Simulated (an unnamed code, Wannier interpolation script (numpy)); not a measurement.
# Strain and the Hall conductivities of PdPt

How sensitive is the Hall response of PdPt to the lattice?

Program: the unnamed code. Level of theory: PBE, plane waves, spinors with spin–orbit coupling; Wannier interpolation. Results are calculated unless marked as measured.

This is a report of a sequence of runs, with most program output left out.

## (1) The starting structure

Symmetry: R-3m, No. 166, trigonal system. The conventional cell has a = 2.767 Å, b = 2.767 Å, c = 13.681 Å, α = 90.00°, β = 90.00°, γ = 120.00°. Pd has 6 Pd at 2.77 Å and 6 Pt at 2.78 Å nearest. Pt has 6 Pt at 2.77 Å and 6 Pd at 2.78 Å nearest. Farther neighbours are not listed.

The cell is taken from the Materials Project. The cell comes from a database of computed structures and need not be a phase that has been made.

## (2) Self-consistent run, the unnamed code

Without spin–orbit coupling the spin Hall conductivity of a non-magnetic crystal vanishes, so the run uses two-component states. It also sets the energy scale for the windows of the Wannier step. A path through the zone is solved too, as a test for the model.

input.yaml

```yaml
crystal:
  lattice:
    - [1.3834012978, 0.7987071117, 4.5603668681]
    - [-1.3834012978, 0.7987071117, 4.5603668681]
    - [0.0, -1.5974142233, 4.5603668681]
  atoms:
    - { symbol: Pd, position: [0.0, 0.0, 0.0] }
    - { symbol: Pt, position: [0.5, 0.5, 0.5] }
kpoints:
  mp_grid: { grid: [9, 9, 9] }
  band_path:
    path:
      - [0.0, 0.0, 0.0]
      - [0.5, 0.5, 0.5]
      - [0.8128837586, 0.1871162414, 0.5]
      - [0.5, -0.1871162414, 0.1871162414]
      - [0.5, 0.0, 0.0]
      - [0.0, 0.0, 0.0]
    npoints: 15
scf:
  occupations: { method: fermi_dirac, width: 0.05 }
  n_extra_bands: 18
  max_iter: 120
hamiltonian:
  xc: pbe
magnetization:
  noncollinear: true
  spin_orbit: true
output:
  write_bands: true
  eigenvalues: true
checkpoint:
  write: ck
```

Command:

```console
$ dft run input.yaml --threads 4 --pin off --max-ram 9216MiB --backend cpu --events-out ev --progress --plain --runs-dir out
```

Wall time 7.3 s (4 threads of Intel Xeon Platinum 8375C at 2.90GHz (Ice Lake), shared host); peak memory 0.73 GiB.

Read from the output:

| Property | Result |
| --- | --- |
| Fermi energy | 21.28 eV |

The run, held to time reversal, converged; its Fermi energy lies at 21.28 eV on this program's zero.

## (3) The Wannier set

Hall sums need up to millions of k-points, far too many to solve directly. Wannier functions carry the Hamiltonian from a coarse mesh to any point. States in the frozen window are kept exactly on the mesh, and the wide outer window gives the s and p orbitals states to project on.

Trial orbitals: Pd 5s, Pd 5p, Pd 4d, Pt 6s, Pt 6p and Pt 5d (36 spinor functions). The windows are counted from the Fermi energy of the run before: outer to 40.7 eV above it, frozen to 3.0 eV.

input.yaml, the sections that differ from step 2:

```yaml
kpoints:
  mp_grid: { grid: [9, 9, 9] }
checkpoint:
  read: ck
output:
  wannier:
    kmesh: [6, 6, 6]
    projections:
      - { species: Pd, l: s, shell: 5 }
      - { species: Pd, l: p, shell: 5 }
      - { species: Pd, l: d, shell: 4 }
      - { species: Pt, l: s, shell: 6 }
      - { species: Pt, l: p, shell: 6 }
      - { species: Pt, l: d, shell: 5 }
    seedname: w
    disentanglement: { window: [12.21, 61.98], frozen_window: [12.21, 24.28] }
# crystal, scf, hamiltonian, magnetization: as in step 2
```

The job ended after 29 s (4 threads; peak memory 1.6 GiB).

The run wrote the overlaps, projections and energies for the next step.

## (4) Sums over the zone

Now the model is summed over the zone. Several meshes show the convergence; the finer ones use the symmetry of the state to skip equivalent points.

A script picks the subspace from the projections, lowers the spread by a short descent, and takes spin and orbital operators from the orthonormalised projections. Pairs of states closer than 0.02 eV are damped in the spin and orbital sums (the key broadening serves the optics alone). Meshes are rounded to multiples of the Wannier mesh, and the results are averaged over the point group, which imposes its zeros and equalities. The tops of the windows are set anew from the energies on the Wannier mesh. The key l_leaves_out drops the listed p shells from the orbital operator. 

berry.in

```
seed = w
model = projections
fermi_energy = 21.28186
temperature = 300
threads = 4
electrons = 20
meshes = 18 18 18  36 36 36  54 54 54
reduce_mesh = true
outer_window = 12.21 61.20
frozen_window = 12.21 24.28
subspace_iterations = 15
spread_steps = 150
start = atomic
l_leaves_out = 2 5  # p shells of the metals
broadening = 0.1
bands_file = bands.tsv
path = 0 0 0  0.5 0.5 0.5  0.81288376 0.18711624 0.5  0.5 -0.18711624 0.18711624  0.5 0 0  0 0 0
check_window = 1.5
```

Command:

```console
$ python berry.py berry.in
```

Wall time 78 s (4 threads); peak memory 0.98 GiB; 3 min of CPU time.

The model follows the run's bands within 1.5 eV of the Fermi energy to 2.7 meV r.m.s. and 20 meV at worst, inside the 50 and 400 meV that were set as limits.

On the meshes from coarse to fine the spin Hall component z:xy at 300 K reads 2114, 2164 and 2222 (hbar/e) S/cm. The last step changes it by about 3 %, in the same direction as the step before and not much less, so it is still drifting.

T = 300 K, mesh [54, 54, 54]. Spin Hall conductivity against shift of the Fermi energy, zero at the neutral filling; values in (hbar/e) S/cm:

```
shift of the Fermi energy (eV)   z:xy  x:yz  y:zx
                         -1.50   -221  -243  -264
                         -1.40   -383  -227  -257
                         -1.35   -386  -194  -203
                         -1.25  -79.2    32   8.5
                         -1.20   63.5  88.3  67.1
                         -1.10    197   156   150
                         -1.00    276   214   228
                         -0.95    319   247   279
                         -0.85    462   344   385
                         -0.75    557   430   483
                         -0.70    635   481   540
                         -0.60    790   640   678
                         -0.55    868   730   742
                         -0.45   1245   968   941
                         -0.35   1722  1323  1238
                         -0.30   1948  1509  1426
                         -0.20   2230  1833  1755
                         -0.10   2333  2025  1869
                         -0.05   2284  2027  1847
                          0.00   2222  1925  1759
                          0.05   2141  1795  1648
                          0.10   2049  1696  1558
                          0.20   1835  1502  1384
                          0.30   1566  1275  1176
                          0.35   1459  1153  1060
                          0.45   1284   944   845
                          0.55   1127   803   672
                          0.60   1053   759   608
                          0.70    926   698   542
                          0.75    862   659   535
                          0.85    743   577   528
                          0.95    644   523   501
                          1.00    607   503   486
                          1.10    549   471   459
                          1.20    500   443   433
                          1.25    472   429   420
                          1.35    427   402   394
                          1.40    409   390   383
                          1.50    378   371   363
```

## (5) Self-consistent run, the unnamed code

The cell is changed (volume strain -0.060, counted from the unstrained cell), and the chain is run anew.

The cell differs from the one that the last finished run ended in (a 4.832 → 4.733 Å, b 4.832 → 4.733 Å, c 4.832 → 4.733 Å).

input.yaml, the sections that differ from step 3:

```yaml
crystal:
  lattice:
    - [1.35516069, 0.78240239, 4.46727203]
    - [-1.35516069, 0.78240239, 4.46727203]
    - [0.0, -1.56480478, 4.46727203]
  atoms:
    - { symbol: Pd, position: [0.0, 0.0, 0.0] }
    - { symbol: Pt, position: [0.5, 0.5, 0.5] }
kpoints:
  mp_grid: { grid: [9, 9, 9] }
  band_path:
    path:
      - [0.0, 0.0, 0.0]
      - [0.5, 0.5, 0.5]
      - [0.8128837586, 0.1871162414, 0.5]
      - [0.4999999999, -0.1871162412, 0.1871162413]
      - [0.5, 2.0e-10, -1.0e-10]
      - [0.0, 0.0, 0.0]
    npoints: 15
output:
  write_bands: true
  eigenvalues: true
checkpoint:
  write: ck
# scf, hamiltonian, magnetization: as in step 3
```

Command:

```console
$ dft run input.yaml --threads 4 --pin off --max-ram 9216MiB --backend cpu --events-out ev --progress --plain --runs-dir out
```

It took 7.1 s on 4 threads; peak memory 0.74 GiB.

Read from the output:

```
Fermi energy : 23.10 eV
```

The run, held to time reversal, converged; its Fermi energy lies at 23.10 eV on this program's zero.

## (6) The Wannier set

The Wannier step is made anew for this run.

Trial orbitals: Pd 5s, Pd 5p, Pd 4d, Pt 6s, Pt 6p and Pt 5d (36 spinor functions). The windows are counted from the Fermi energy of the run before: outer to 42.4 eV above it, frozen to 3.0 eV.

input.yaml, the sections that differ from step 5:

```yaml
kpoints:
  mp_grid: { grid: [9, 9, 9] }
checkpoint:
  read: ck
output:
  wannier:
    kmesh: [6, 6, 6]
    projections:
      - { species: Pd, l: s, shell: 5 }
      - { species: Pd, l: p, shell: 5 }
      - { species: Pd, l: d, shell: 4 }
      - { species: Pt, l: s, shell: 6 }
      - { species: Pt, l: p, shell: 6 }
      - { species: Pt, l: d, shell: 5 }
    seedname: w
    disentanglement: { window: [13.42, 65.51], frozen_window: [13.42, 26.1] }
# crystal, scf, hamiltonian, magnetization: as in step 5
```

It took 29 s on 4 threads; peak memory 1.6 GiB; 85 s of CPU time.

The run wrote the overlaps, projections and energies for the next step.

## (7) Berry-phase sums

The script again builds its own model from the overlaps and sums it.

berry.in

```
seed = w
model = projections
fermi_energy = 23.09927
temperature = 300
threads = 4
electrons = 20
meshes = 18 18 18  36 36 36  54 54 54
reduce_mesh = true
outer_window = 13.42 64.77
frozen_window = 13.42 26.10
subspace_iterations = 15
spread_steps = 150
start = atomic
broadening = 0.05
bands_file = bands.tsv
path = 0 0 0  0.5 0.5 0.5  0.81288376 0.18711624 0.5  0.5 -0.18711624 0.18711624  0.5 2e-10 -1e-10  0 0 0
check_window = 1.5
```

Command:

```console
$ python berry.py berry.in
```

It took 71 s on 4 threads; peak memory 1 GiB; 2.7 min of CPU time.

The model follows the run's bands within 1.5 eV of the Fermi energy to 3.4 meV r.m.s. and 23 meV at worst, inside the 50 and 400 meV that were set as limits.

On the meshes from coarse to fine the spin Hall component z:xy at 300 K reads 2046, 2152 and 2169 (hbar/e) S/cm. The last step changes it by under 1 %, so at the Fermi energy the sum has settled for this model.

## (8) The state with spin–orbit coupling, the unnamed code

The cell is changed (axial strain -0.040, counted from the unstrained cell), and the chain is run anew.

The cell differs from the one that the last finished run ended in (a 4.733 → 4.672 Å, b 4.733 → 4.672 Å, c 4.733 → 4.672 Å, α 33.3 → 35.2°, β 33.3 → 35.2°, γ 33.3 → 35.2°).

input.yaml, the sections that differ from step 6:

```yaml
crystal:
  lattice:
    - [1.41192804, 0.81517703, 4.37795219]
    - [-1.41192804, 0.81517703, 4.37795219]
    - [0.0, -1.63035406, 4.37795219]
  atoms:
    - { symbol: Pd, position: [0.0, 0.0, 0.0] }
    - { symbol: Pt, position: [0.5, 0.5, 0.5] }
kpoints:
  mp_grid: { grid: [9, 9, 9] }
  band_path:
    path:
      - [0.0, 0.0, 0.0]
      - [0.5, 0.5, 0.5]
      - [0.8102195748, 0.1897804252, 0.5]
      - [0.5000000007, -0.1897804263, 0.1897804257]
      - [0.5000000002, -7.0e-10, 5.0e-10]
      - [0.0, 0.0, 0.0]
    npoints: 15
output:
  write_bands: true
  eigenvalues: true
checkpoint:
  write: ck
# scf, hamiltonian, magnetization: as in step 6
```

Command:

```console
$ dft run input.yaml --threads 4 --pin off --max-ram 9216MiB --backend cpu --events-out ev --progress --plain --runs-dir out
```

It took 6.7 s on 4 threads; peak memory 0.73 GiB; 25 s of CPU time.

Read from the output:

| Quantity | Value |
| --- | --- |
| Fermi energy | 21.31 eV |

The run, held to time reversal, converged; its Fermi energy lies at 21.31 eV on this program's zero.

## (9) The Wannier set

Trial orbitals: Pd 5s, Pd 5p, Pd 4d, Pt 6s, Pt 6p and Pt 5d (36 spinor functions). The windows are counted from the Fermi energy of the run before: outer to 40.7 eV above it, frozen to 3.0 eV.

input.yaml, the sections that differ from step 8:

```yaml
kpoints:
  mp_grid: { grid: [9, 9, 9] }
checkpoint:
  read: ck
output:
  wannier:
    kmesh: [6, 6, 6]
    projections:
      - { species: Pd, l: s, shell: 5 }
      - { species: Pd, l: p, shell: 5 }
      - { species: Pd, l: d, shell: 4 }
      - { species: Pt, l: s, shell: 6 }
      - { species: Pt, l: p, shell: 6 }
      - { species: Pt, l: d, shell: 5 }
    seedname: w
    disentanglement:
      window: [12.27, 62.0]
      frozen_window: [12.27, 24.31]
      conv_tol: 1.0e-07
      mix: 1.0
    minimise: true
    conv_tol: 1.0e-05
    max_iter: 1500
    write_tb: true
# crystal, scf, hamiltonian, magnetization: as in step 8
```

Elapsed: 47 s, on 4 threads; peak memory 1.6 GiB; 2.4 min of CPU time.

This step gave:

* gauge-invariant spread: 28.47 Å²
* total spread: 35.78 Å²
* line searches of the spread: 69
* subspace iterations: 319
* mean miss of frozen states between mesh points: 0.003187 eV

## (10) Berry-phase sums

berry.in

```
seed = w
model = projections
fermi_energy = 21.30501
temperature = 300
threads = 4
electrons = 20
meshes = 18 18 18  36 36 36  54 54 54
reduce_mesh = true
outer_window = 12.27 61.81
frozen_window = 12.27 24.31
subspace_iterations = 15
spread_steps = 150
start = atomic
broadening = 0.1
bands_file = bands.tsv
path = 0 0 0  0.5 0.5 0.5  0.81021957 0.18978043 0.5  0.5 -0.18978043 0.18978043  0.5 -7e-10 5e-10  0 0 0
check_window = 1.5
```

Command:

```console
$ python berry.py berry.in
```

The job ended after 71 s (4 threads; peak memory 1 GiB).

The model follows the run's bands within 1.5 eV of the Fermi energy to 1.9 meV r.m.s. and 13 meV at worst, inside the 50 and 400 meV that were set as limits.

On the meshes from coarse to fine the spin Hall component z:xy at 300 K reads 1926, 1961 and 1981 (hbar/e) S/cm. The last step changes it by about 1 %, so at the Fermi energy the sum has settled for this model.

## (11) Side by side

```
                 run  spin Hall conductivity ((hbar/e) S/cm)  miss along the path near the Fermi energy, r.m.s. (eV)  core-minutes
          unstrained                                    2222                                                 0.00266           7.6
volume strain -0.060                                    2169                                                 0.00338           7.2
 axial strain -0.040                                    1981                                                 0.00189           8.3
```

The runs together, line z:xy. Spin Hall conductivity, z:xy against shift of the Fermi energy, zero at the neutral filling; values in (hbar/e) S/cm:

```
shift of the Fermi energy (eV)  unstrained  volume strain -0.060  axial strain -0.040
                         -1.50        -221                  -450                 -246
                         -1.40        -383                  -173                 -193
                         -1.35        -386                 -29.2                 -217
                         -1.25       -79.2                   123                 -130
                         -1.20        63.5                   150                  9.5
                         -1.10         197                   217                  197
                         -1.00         276                   302                  362
                         -0.95         319                   365                  450
                         -0.85         462                   434                  580
                         -0.75         557                   572                  769
                         -0.70         635                   638                  882
                         -0.60         790                   696                 1126
                         -0.55         868                   859                 1281
                         -0.45        1245                  1259                 1666
                         -0.35        1722                  1639                 2028
                         -0.30        1948                  1814                 1996
                         -0.20        2230                  2105                 1930
                         -0.10        2333                  2221                 2002
                         -0.05        2284                  2199                 2007
                          0.00        2222                  2169                 1981
                          0.05        2141                  2110                 1935
                          0.10        2049                  2028                 1876
                          0.20        1835                  1888                 1590
                          0.30        1566                  1622                 1337
                          0.35        1459                  1525                 1287
                          0.45        1284                  1361                 1170
                          0.55        1127                  1209                 1071
                          0.60        1053                  1134                 1028
                          0.70         926                  1006                  906
                          0.75         862                   946                  821
                          0.85         743                   817                  679
                          0.95         644                   703                  602
                          1.00         607                   657                  572
                          1.10         549                   588                  518
                          1.20         500                   536                  472
                          1.25         472                   511                  453
                          1.35         427                   459                  419
                          1.40         409                   438                  403
                          1.50         378                   403                  372
```

The three components z:xy, x:yz and y:zx, in (ħ/e) S/cm:

```
                 run  z:xy  x:yz  y:zx
          unstrained  2222  1925  1759
volume strain -0.060  2169  2049  1853
 axial strain -0.040  1981  1820  1694
```

## (12) What came out

| Item | Value |
| --- | --- |
| spin Hall conductivity z:xy, unstrained | 2222 (hbar/e) S/cm |
| spin Hall conductivity z:xy, volume strain -0.060 | 2169 (hbar/e) S/cm |
| spin Hall conductivity z:xy, axial strain -0.040 | 1981 (hbar/e) S/cm |

What this shows: The component that moves most, z:xy, spans 1981 to 2222 (ħ/e) S/cm over the 3 runs whose values stand. Atoms moved with the cell and were not relaxed. The key l_leaves_out is set in some of the runs alone, so the orbital Hall values in their logs rest on different operators. Some of the Wannier steps also ran the program's own minimisation, which adds to their cost and isn't used in the sums. Axial strain changes the main axis by the stated share at fixed volume. Only the intrinsic part is computed; wherever there are carriers, scattering adds side-jump and skew parts of either sign. The cell comes from a database of computed structures and need not be a phase that has been made.

[Logs and program files are shortened in this print: banners, set-up blocks, solver, clock and traceback lines can be left out without a mark of their own.]

[Logs are printed without paths, hosts, clocks, repeated set-up lines and the standing remarks that a program may print on its own settings, such as how far it seeks lower states.]

[Hosts, paths, dates, database ids (printed as entryN), source tags and the programs' standing remarks are cut or masked in the printed files.]

[Where a cell is said to come from a database of computed structures, the database is the Materials Project.]

[Lattice constants of own cells that a recipe calls measured were typed without a cited source.]
